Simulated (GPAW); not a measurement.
# P2Ru (Pnnm): G0W0 with GPAW, start to end, part 2 of 2

How does a plane-wave GW calculation on P2Ru (Pnnm) run from the first input to the gap?

GPAW 26.7.0; LDA and many-body steps on it, plane waves. Known limits of the many-body steps: not at the basis limit; no spin polarisation; d states lean on the start; no spin-orbit coupling; coarse k mesh.

So far. Step 3 (Bands along the symmetry lines): The gap is 0.436 eV, as in the run before at this level. Step 4 (Empty states on the mesh, 4×4×6 mesh, 301 bands): On this mesh the gap is 0.527 eV. The earlier step found 0.436 eV, so this mesh misses an edge.

## Step 5: Screening and self-energy, 4×4×6 mesh, 135 bands, screening to 78 eV

G0W0 replaces the xc potential by the self-energy, built once from these orbitals. Only a window of levels is corrected, while the sums run over the empty bands that the input names.

This step: G0W0 on LDA, plane waves, PAW.

run.py

```python
import json
import numpy as np
from gpaw.mpi import world
from gpaw.response.g0w0 import G0W0

gw = G0W0('full.gpw',
    filename='gw',
    kpts=[0, 1, 5, 11],
    bands=(24, 28),
    ecut=78,
    nbands=135,
    integrate_gamma='WS',
    ppa=True)
gw.calculate()
res = {mode: {k: v for k, v in r.items() if k != 'sigma_eskwn'}
       for mode, r in gw.all_results.items()}

if world.rank == 0:
    with open('result.json', 'w') as f:
        json.dump(res, f, default=lambda x: x.tolist())
```

On the command line:

```sh
mpirun -n 4 gpaw python run.py
```

Numbers of over 12 decimals in the logs are rounded to 6 here.

What it wrote:

```text
Using integrator: PointIntegrator
FrequencyGridDescriptor(from 0.000+0.000j to 0.000+27.211j eV, 2 points)
Nonperiodic BCs:  [False False False]
Using integrator: PointIntegrator
FrequencyGridDescriptor(from 0.000+0.000j to 0.000+27.211j eV, 2 points)
Nonperiodic BCs:  [False False False]
  ___  _ _ _
 |   || | | |
 | | || | | |
 |__ ||_____|
 |___|

BZ k-points: Symmetries present (total): 4

  [... matrices ...]
96 k-points: 4 x 4 x 6 Monkhorst-Pack grid + [1/8,1/8,1/12]
40 k-points in the irreducible part of the Brillouin zone
       k-points in crystal coordinates                weights
   0:     0.00000000    0.00000000    0.00000000          1/96
   1:     0.00000000    0.00000000    0.16666667          2/96
   2:     0.00000000    0.00000000    0.33333333          2/96
   3:     0.00000000    0.00000000    0.50000000          1/96
   4:     0.00000000    0.25000000    0.00000000          2/96
   5:     0.00000000    0.25000000    0.16666667          4/96
   6:     0.00000000    0.25000000    0.33333333          4/96
   7:     0.00000000    0.25000000    0.50000000          2/96
   8:     0.00000000    0.50000000    0.00000000          1/96
   9:     0.00000000    0.50000000    0.16666667          2/96
          ...
  39:     0.50000000    0.50000000    0.50000000          1/96

Distributing spins, k-points and bands (1 x 4 x 4) over 4 processes
Number of blocks: 1

Quasi particle states:
k-points (IBZ indices): [0, 1, 5, 11]
Band range: (24, 28)
  [... matrices ...]
Computational parameters:
Plane wave cut-off: 78 eV
Number of bands: 135
Coulomb cutoff: None
Broadening: 0.1 eV

fxc modes: GW
Kernel: RPA
Using Godby-Needs plasmon-pole approximation:
  Fitting energy: i*E0, E0 = 1.000 Hartree
Summing all q:

Calculating screened Coulomb potential
No Coulomb truncation
FrequencyGridDescriptor(from 0.000+0.000j to 0.000+27.211j eV, 2 points)
Removing empty qpoint cache files...

Calculating chi0 body with:
    Ground state adapter containing:
    Number of spins: 1
    Number of kpoints: 96
    Number of irreducible kpoints: 40
    Number of completely occupied states: 26
    Number of partially occupied states: 26
    Occupied states memory: 4.820251 M / cpu

    Linear response parametrization:
    q_c: [0.0, 0.0, 1.3877787807814457e-17]
    Number of frequency points: 2
    Planewave cutoff: 78.0
    Number of bands: 135
    Number of planewaves: 131
    Broadening (eta): 1e-06
    comm.size: 4
    kncomm.size: 4
    blockcomm.size: 1

    Memory estimate of potentially large arrays:
        chi0_wGG: 0.523712 M / cpu
Integrating chi0 body.

Symmetries of q_c:
    Direct symmetries (Uq -> q): 4
    Indirect symmetries (TUq -> q): 0
In total 4 allowed symmetries.

  [... matrices ...]
40 groups of equivalent kpoints. 58.333333% reduction.

Integral kind: response function
Integrating chi0 head and wings.

Symmetries of q_c:
    Direct symmetries (Uq -> q): 4
    Indirect symmetries (TUq -> q): 0
In total 4 allowed symmetries.

  [... matrices ...]
40 groups of equivalent kpoints. 58.333333% reduction.

Integral kind: response function wings

Calculating chi0 body with:
    Ground state adapter containing:
    Number of spins: 1
    Number of kpoints: 96
    Number of irreducible kpoints: 40
    Number of completely occupied states: 26
    Number of partially occupied states: 26
[... the further q-points ...]

Results:
f:      Occupation numbers
eps:     KS-eigenvalues [eV]
vxc:     KS vxc [eV]
exx:     Exact exchange [eV]
sigma:   Self-energies [eV]
dsigma:  Self-energy derivatives
Z:       Renormalization factors
qp:      QP-energies [eV]

k-point 0 (0): (0.000, 0.000, 0.000)                GW
band       f     eps     vxc     exx   sigma  dsigma       Z      qp
                                                                   GW
  24   1.000   9.083 -23.883 -26.903   4.321  -0.310   0.763  10.076
  25   1.000   9.348 -24.517 -27.529   4.375  -0.309   0.764  10.389
  26   0.000  11.182 -15.095 -11.179  -3.184  -0.268   0.789  11.760
  27   0.000  12.691 -15.576 -10.604  -4.087  -0.279   0.782  13.383

k-point 1 (1): (0.000, 0.000, 0.167)                GW
band       f     eps     vxc     exx   sigma  dsigma       Z      qp
                                                                   GW
  24   1.000   8.475 -21.760 -24.019   3.384  -0.298   0.770   9.342
  25   1.000   8.940 -22.485 -25.414   4.040  -0.307   0.765   9.790
  26   0.000  10.155 -19.398 -16.074  -2.125  -0.278   0.782  11.093
  27   0.000  11.029 -16.302 -12.130  -3.270  -0.271   0.787  11.739

k-point 2 (5): (0.000, 0.250, 0.167)                GW
band       f     eps     vxc     exx   sigma  dsigma       Z      qp
                                                                   GW
  24   1.000   8.832 -16.729 -18.263   1.937  -0.268   0.789   9.150
  25   1.000   9.299 -22.185 -24.462   3.383  -0.292   0.774  10.154
  26   0.000  10.466 -19.511 -16.101  -2.198  -0.279   0.782  11.414
  27   0.000  11.150 -17.613 -13.615  -2.962  -0.274   0.785  11.963

k-point 3 (11): (0.000, 0.500, 0.500)                GW
band       f     eps     vxc     exx   sigma  dsigma       Z      qp
                                                                   GW
  24   1.000   9.628 -15.881 -17.041   1.426  -0.256   0.796   9.839
  25   1.000   9.628 -15.881 -17.041   1.425  -0.256   0.796   9.839
  26   0.000  10.930 -23.954 -19.277  -2.859  -0.298   0.770  12.331
  27   0.000  10.930 -23.954 -19.277  -2.859  -0.298   0.770  12.332
```

It took 5.1 min on 4 MPI ranks of AMD EPYC 7R43, shared host; peak memory 2.1 GiB.

Numbers from this step:

```yaml
g0w0_gap_on_the_mesh: 0.7039 eV
least_direct_g0w0_gap_on_the_computed_points: 1.259 eV
z_at_the_valence_top: 0.7637
z_at_the_conduction_bottom: 0.7822
starting_gap_on_the_mesh: 0.5268 eV
k_of_the_valence_top: 0, 0, 0
k_of_the_conduction_bottom: 0, 0, 0.1667
```

The gap on the mesh goes from 0.53 eV to 0.70 eV, a correction of +0.18 eV. The start differs from the 0.44 eV found before because the two sample other k points.

Limits: finite bands, cutoff and mesh; no spin polarisation; d states lean on the start; no spin-orbit coupling; coarse k mesh. v1 is the top filled band, c1 the lowest empty one. Levels before and after the correction, in eV, zero at the valence-band top of each column:

```csv
,conduction bottom,valence top
Kohn-Sham,0.53,0.00
G0W0,0.70,0.00
```

```csv
,level,energy (eV)
Kohn-Sham,Γ v2,-0.545
Kohn-Sham,Γ v1,-0.280
Kohn-Sham,Γ c1,1.554
Kohn-Sham,Γ c2,3.063
Kohn-Sham,(0 0 0.167) v2,-1.152
Kohn-Sham,(0 0 0.167) v1,-0.688
Kohn-Sham,(0 0 0.167) c1,0.527
Kohn-Sham,(0 0 0.167) c2,1.401
G0W0,Γ v2,-0.313
G0W0,Γ v1,0.000
G0W0,Γ c1,1.371
G0W0,Γ c2,2.994
G0W0,(0 0 0.167) v2,-1.047
G0W0,(0 0 0.167) v1,-0.599
G0W0,(0 0 0.167) c1,0.704
G0W0,(0 0 0.167) c2,1.350
```

## Step 6: Where the time went

Times are wall times on 4 MPI ranks of AMD EPYC 7R43, shared host, good to a factor of about two.

| step | time | share | memory (GiB) |
| --- | --- | --- | --- |
| ground state | 21 s | 5 % | 0.81 |
| bands along the symmetry lines | 22 s | 6 % | 0.92 |
| empty states on the mesh | 49 s | 12 % | 2.2 |
| screening and self-energy | 5.1 min | 77 % | 2.1 |

## Step 7: Results

- LDA gap: 0.44 eV, indirect
- G0W0 gap on the mesh: 0.70 eV
- G0W0 gap over the zone (rigid shift): 0.61 eV
- GW settings: 4×4×6 mesh, 135 bands, screening to 78 eV, Godby-Needs plasmon pole
- known limits: not at the basis limit; no spin polarisation; d states lean on the start; no spin-orbit coupling; coarse k mesh

What this shows: G0W0 moves the gap on the mesh from 0.53 eV to 0.70 eV (+0.18 eV), with Z of 0.76 and 0.78 at the edges. The mesh misses the band edges by 0.09 eV in all; a rigid shift gives 0.61 eV for the zone. The dearest step here is «screening and self-energy». Bands and cutoff are finite, so the gap is not at the basis limit. The miss can reach some tenths of an eV and take either sign; the mesh is an error of its own. These stock PAW sets were not made for GW. A denser mesh or path gives a starting gap of 0.44 eV: the GW mesh misses a band edge, so its gaps are not the fundamental one. The 4×4×6 mesh is coarse for this cell, which bears on the long-range parts of exchange and screening. The runs have no spin polarisation. For a closed low-spin shell that is the natural state; where a d or f shell is open it is a constraint, and the gap is then not the crystal's own. With d states at the gap, one-shot GW leans hard on its start. The many-body steps are scalar-relativistic: spin-orbit coupling is not in them.

[Paths, hosts, dates, memory and timing lines, banners, echoed tables and standing remarks are left out of the program output.]

[Logs are printed without paths, hosts, clocks, repeated set-up lines and the standing remarks that a program may print on its own settings, such as how far it seeks lower states.]

[Runs of the session that timed out or met a known fault of the program may be left out.]

[Hosts, paths, dates, database ids (printed as entryN), source tags and the programs' standing remarks are cut or masked in the printed files.]
